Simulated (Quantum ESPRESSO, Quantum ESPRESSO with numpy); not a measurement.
# Band extrema and thermoelectric coefficients of SnS, part 2 of 3

Wanted: the gap, valleys, effective masses and constant-relaxation-time transport of SnS.

Quantum ESPRESSO 7.5; DFT PBEsol, scalar-relativistic, plane waves, PseudoDojo norm-conserving pseudopotentials.

So far. Step 3 (Ground state): At this level the gap is 0.92 eV on the k-mesh of the self-consistent run, which can miss the band edges. Step 7 (Curvature at the band edges): The refined gap is 0.698 eV, 226 meV under the value on the ground-state mesh, which misses an extremum.

### 8. Boltzmann transport at constant relaxation time (continued)

Rigid bands, constant relaxation time; rows that the mesh does not resolve are left out. Transport, by row, the first 40 of 46 rows:

```
T (K)  doping (cm^-3, + holes)  mu - E_VBM (eV)  S x (uV/K)  S y (uV/K)  S z (uV/K)  sigma/tau x (1/(Ω m s))  sigma/tau y (1/(Ω m s))  sigma/tau z (1/(Ω m s))  kappa_e/tau x (W/(m K s))  kappa_e/tau y (W/(m K s))  kappa_e/tau z (W/(m K s))  S² sigma/tau x (W/(m K² s))  S² sigma/tau y (W/(m K² s))  S² sigma/tau z (W/(m K² s))  R_H, B along z (cm³/C)  Lorenz number (1e-8 V²/K²)  conductivity mass (m_e)  minority/majority carriers  mean S with tau ~ 1/DOS (uV/K)
  300                 -1.00e21            1.109         -46       -35.5       -41.1                  1.43e20                  6.47e19                  6.48e19                    9.88e14                    4.64e14                    4.54e14                      3.03e11                      8.16e10                      1.10e11                -0.00491                        2.33                     0.31                    2.30e-21                           -13.2
  300                 -3.00e20           0.9745       -88.7       -48.5         -66                  4.31e19                  2.96e19                  2.38e19                    3.17e14                    2.21e14                    1.78e14                      3.39e11                      6.95e10                      1.04e11                 -0.0135                        2.47                    0.263                    1.40e-18                            -8.9
  300                 -1.00e20           0.8804      -148.2         -61       -76.4                  1.01e19                  1.52e19                  9.63e18                    8.05e13                    1.10e14                    7.58e13                      2.23e11                      5.63e10                      5.61e10                 -0.0387                        2.54                    0.242                    1.60e-16                           -10.5
  300                 -3.00e18           0.7022      -305.7      -265.1      -267.5                  1.58e17                  7.28e17                  4.09e17                    1.61e12                    4.01e12                    2.39e12                      1.47e10                      5.11e10                      2.93e10                   -1.98                        2.06                    0.196                    5.40e-12                          -211.6
  300                 -1.00e18           0.6706      -393.3      -356.2      -358.4                  5.26e16                  2.46e17                  1.38e17                    5.22e11                    1.33e12                    7.91e11                       8.13e9                      3.12e10                      1.77e10                   -5.98                        2.02                    0.194                    5.50e-11                          -302.3
  300                 -1.00e17           0.6096      -588.4      -553.1        -555                  5.26e15                  2.47e16                  1.39e16                    5.15e10                    1.32e11                    7.88e10                       1.82e9                       7.55e9                       4.27e9                     -60                           2                    0.193                     5.80e-9                          -499.1
  300                  1.00e17           0.1193       746.2       728.7       714.4                  1.01e15                  1.15e16                  4.45e15                     7.30e9                    6.22e10                    2.71e10                       5.63e8                       6.10e9                       2.27e9                    63.9                         1.9                    0.499                     5.80e-9                           643.1
  300                  1.00e18           0.0595       548.2       530.6       516.5                  1.01e16                  1.15e17                  4.44e16                    7.29e10                    6.20e11                    2.70e11                       3.03e9                      3.23e10                      1.18e10                    6.39                         1.9                    0.499                    5.80e-11                           445.4
  300                  3.00e18           0.0307       454.5       436.7         423                  3.02e16                  3.44e17                  1.32e17                    2.19e11                    1.85e12                    8.08e11                       6.25e9                      6.55e10                      2.37e10                    2.13                         1.9                    0.501                    6.30e-12                           352.4
  300                  1.00e19          -0.0018       354.1       335.5       323.1                  1.00e17                  1.14e18                  4.32e17                    7.25e11                    6.11e12                    2.66e12                      1.26e10                      1.28e11                      4.51e10                   0.638                         1.9                    0.507                    5.40e-13                           254.5
  300                  3.00e19          -0.0341       267.6         247       238.3                  2.97e17                  3.33e18                  1.23e18                    2.16e12                    1.78e13                    7.76e12                      2.13e10                      2.03e11                      7.00e10                   0.212                         1.9                    0.522                    5.10e-14                           175.6
  300                  1.00e20          -0.0773       184.5       156.5       159.6                  9.75e17                  1.05e19                  3.70e18                    7.29e12                    5.66e13                    2.42e13                      3.32e10                      2.58e11                      9.43e10                  0.0624                        1.93                    0.556                    2.90e-15                           115.1
  300                  3.00e20           -0.139       126.1        81.7        99.7                  3.27e18                  2.88e19                  1.08e19                    2.42e13                    1.72e14                    7.02e13                      5.21e10                      1.92e11                      1.07e11                  0.0194                        2.07                    0.593                    8.90e-17                            72.2
  300                  1.00e21          -0.2827        51.8        29.9          40                  1.77e19                  7.55e19                  3.82e19                    1.20e14                    5.28e14                    2.62e14                      4.75e10                      6.74e10                      6.12e10                 0.00417                        2.31                    0.643                    1.00e-19                            12.8
  600                 -1.00e21            1.095       -83.6       -67.8         -76                  1.36e20                  6.24e19                  6.15e19                    1.71e15                    8.61e14                    7.91e14                      9.46e11                      2.86e11                      3.55e11                -0.00487                        2.16                    0.326                    3.90e-11                           -20.2
  600                 -3.00e20           0.9487      -154.3       -95.6      -121.4                  4.17e19                  2.76e19                  2.26e19                    5.36e14                    3.99e14                    3.27e14                      9.94e11                      2.52e11                      3.33e11                 -0.0138                        2.29                    0.276                     2.20e-9                           -27.2
  600                 -1.00e20           0.8459      -234.4      -129.5      -158.4                  1.17e19                  1.29e19                  8.89e18                    1.70e14                    1.78e14                    1.40e14                      6.41e11                      2.16e11                      2.23e11                 -0.0381                        2.43                    0.253                     4.90e-8                           -53.1
  600                 -3.00e19           0.7543      -325.6      -195.2      -219.1                  2.84e18                  4.87e18                  3.06e18                    5.05e13                    6.10e13                    4.70e13                      3.01e11                      1.85e11                      1.47e11                  -0.133                        2.45                    0.236                     9.60e-7                            -121
  600                 -1.00e19           0.6854      -410.9      -275.8      -296.8                  8.63e17                  1.77e18                  1.08e18                    1.70e13                    2.11e13                    1.61e13                      1.46e11                      1.34e11                      9.51e10                  -0.417                        2.43                    0.228                     1.10e-5                          -203.4
  600                 -3.00e18           0.6183      -509.8      -374.1      -393.9                  2.50e17                  5.48e17                  3.31e17                    5.15e12                    6.45e12                    4.87e12                      6.50e10                      7.66e10                      5.14e10                   -1.42                        2.43                    0.225                     1.30e-4                          -302.4
  600                 -1.00e18           0.5601      -602.5      -466.1      -485.9                  8.26e16                  1.85e17                  1.11e17                    1.75e12                    2.34e12                    1.70e12                      3.00e10                      4.01e10                      2.63e10                   -4.27                        2.55                    0.224                      0.0012                          -395.5
  600                 -1.00e17           0.4458      -765.4      -571.6      -618.8                  9.26e15                  2.17e16                  1.28e16                    4.57e11                    1.97e12                    8.93e11                       5.43e9                       7.08e9                       4.91e9                   -35.8                        12.7                        -                         0.1                          -573.8
  600                  1.00e17           0.3272        91.2       539.7       432.1                  2.22e15                  1.30e16                  5.49e15                    1.14e12                    3.01e12                    1.72e12                     18400000                       3.79e9                       1.02e9                  -0.888                        47.3                        -                         0.1                          -160.9
  600                  1.00e18           0.2135       654.5       611.8       622.7                  1.18e16                  9.85e16                  3.83e16                    3.73e11                    1.28e12                    6.66e11                       5.04e9                      3.69e10                      1.48e10                    5.42                         2.6                     0.57                      0.0012                           540.2
  600                  3.00e18           0.1565       574.4       520.8       533.8                  3.50e16                  2.94e17                  1.14e17                    5.58e11                    2.82e12                    1.36e12                      1.15e10                      7.98e10                      3.25e10                    1.85                        1.78                    0.572                     1.40e-4                           470.6
  600                  1.00e19           0.0933       472.9       417.9       431.5                  1.17e17                  9.78e17                  3.79e17                    1.65e12                    9.02e12                    4.27e12                      2.61e10                      1.71e11                      7.06e10                   0.554                        1.69                    0.574                     1.20e-5                           371.3
  600                  3.00e19           0.0338       380.1       324.4       339.1                  3.53e17                  2.91e18                  1.13e18                    4.90e12                    2.69e13                    1.27e13                      5.10e10                      3.06e11                      1.30e11                   0.184                        1.69                    0.578                     1.30e-6                           281.1
  600                  1.00e20          -0.0377       281.2       224.1       241.8                  1.21e18                  9.43e18                  3.70e18                    1.65e13                    9.00e13                    4.16e13                      9.59e10                      4.74e11                      2.17e11                  0.0538                        1.72                    0.589                     9.70e-8                           189.5
  600                  3.00e20          -0.1208       194.7       137.8       158.6                  4.03e18                  2.64e19                  1.10e19                    5.30e13                    2.76e14                    1.25e14                      1.53e11                      5.02e11                      2.77e11                  0.0168                        1.82                    0.611                     6.50e-9                           113.4
  600                  1.00e21          -0.2683       104.6        64.7        77.3                  1.70e19                  7.09e19                  3.56e19                    2.33e14                    9.09e14                    4.34e14                      1.85e11                      2.97e11                      2.13e11                 0.00401                        2.13                    0.685                    1.10e-10                            28.2
  900                 -1.00e21            1.072      -117.4       -96.5      -105.7                  1.26e20                  5.90e19                  5.73e19                    2.19e15                    1.15e15                    1.04e15                      1.74e12                      5.49e11                      6.40e11                -0.00485                        2.01                    0.348                     1.50e-7                             -31
  900                 -3.00e20           0.9097      -200.5        -141      -166.6                  3.95e19                  2.47e19                  2.09e19                    6.91e14                    5.03e14                    4.14e14                      1.59e12                      4.92e11                      5.79e11                 -0.0143                         2.1                    0.298                     4.10e-6                           -55.4
  900                 -1.00e20           0.7921        -288      -194.6      -226.2                  1.23e19                  1.05e19                  7.87e18                    2.31e14                    2.10e14                    1.70e14                      1.02e12                      3.97e11                      4.03e11                 -0.0398                        2.21                    0.276                     5.50e-5                          -104.2
  900                 -3.00e19            0.682      -388.2      -274.6        -307                  3.43e18                  3.63e18                  2.56e18                    7.02e13                    7.27e13                    5.79e13                      5.17e11                      2.74e11                      2.41e11                   -0.13                        2.32                    0.264                     7.60e-4                          -186.1
  900                 -1.00e19           0.5914      -479.7      -355.2      -389.3                  1.12e18                  1.29e18                  8.87e17                    2.53e13                    3.31e13                    2.37e13                      2.57e11                      1.63e11                      1.34e11                  -0.384                        2.77                    0.259                      0.0073                          -272.3
  900                 -3.00e18           0.5011      -565.5      -399.2      -450.8                  3.58e17                  4.40e17                  2.96e17                    1.34e13                    3.49e13                    1.89e13                      1.14e11                      7.01e10                      6.01e10                   -1.13                        6.84                        -                       0.073                          -360.3
  900                 -1.00e18           0.4414      -586.6      -296.2      -398.1                  1.72e17                  2.40e17                  1.53e17                    1.58e13                    5.38e13                    2.75e13                      5.91e10                      2.11e10                      2.42e10                   -1.96                        19.1                        -                        0.34                            -397
  900                 -1.00e17           0.4036      -543.5        -105      -252.9                  1.13e17                  1.92e17                  1.12e17                    2.10e13                    6.54e13                    3.52e13                      3.33e10                       2.12e9                       7.20e9                   -2.17                        32.4                        -                        0.89                            -384
  900                  1.00e17           0.3948      -521.4       -47.3      -202.6                  1.03e17                  1.88e17                  1.07e17                    2.25e13                    6.67e13                    3.67e13                      2.80e10                       4.20e8                       4.40e9                   -2.11                        35.2                        -                        0.89                          -372.9
  900                  1.00e18           0.3571      -354.1       204.3        56.2                  7.61e16                  1.96e17                  9.96e16                    2.91e13                    6.41e13                    3.90e13                       9.54e9                       8.16e9                       3.15e8                   -1.34                        39.6                        -                        0.34                          -273.5
```

[end of part 2 of 3]

Source: calculation with Quantum ESPRESSO with numpy.

Measured cost of this study's runs, whether or not they are used above (Quantum ESPRESSO's pw.x, PBEsol, SnS, 8 atoms, cutoff 72 Ry), all on 4 MPI ranks of Arm Neoverse V2, shared host:

| run | k-mesh | dense mesh | runs | wall time |
| --- | --- | --- | --- | --- |
| SCF | 2×4×4 | – | 1 | 53 s |
| SCF | 4×8×6 | – | 1 | 3.6 min |
| states at fixed density | 6×12×12 | 6×12×12 | 1 | 6.3 min |
| bands at fixed density | – | – | 3 | 2.1 to 9.2 min each |

Each time is that of one step. Some steps read the files of earlier runs, which need not all be listed here.

[Launcher and loader lines and one remark on files are left out of these logs.]

[Logs are printed without paths, hosts, clocks, repeated set-up lines and the standing remarks that a program may print on its own settings, such as how far it seeks lower states.]

[Hosts, paths, dates, database ids (printed as entryN), source tags and the programs' standing remarks are cut or masked in the printed files.]
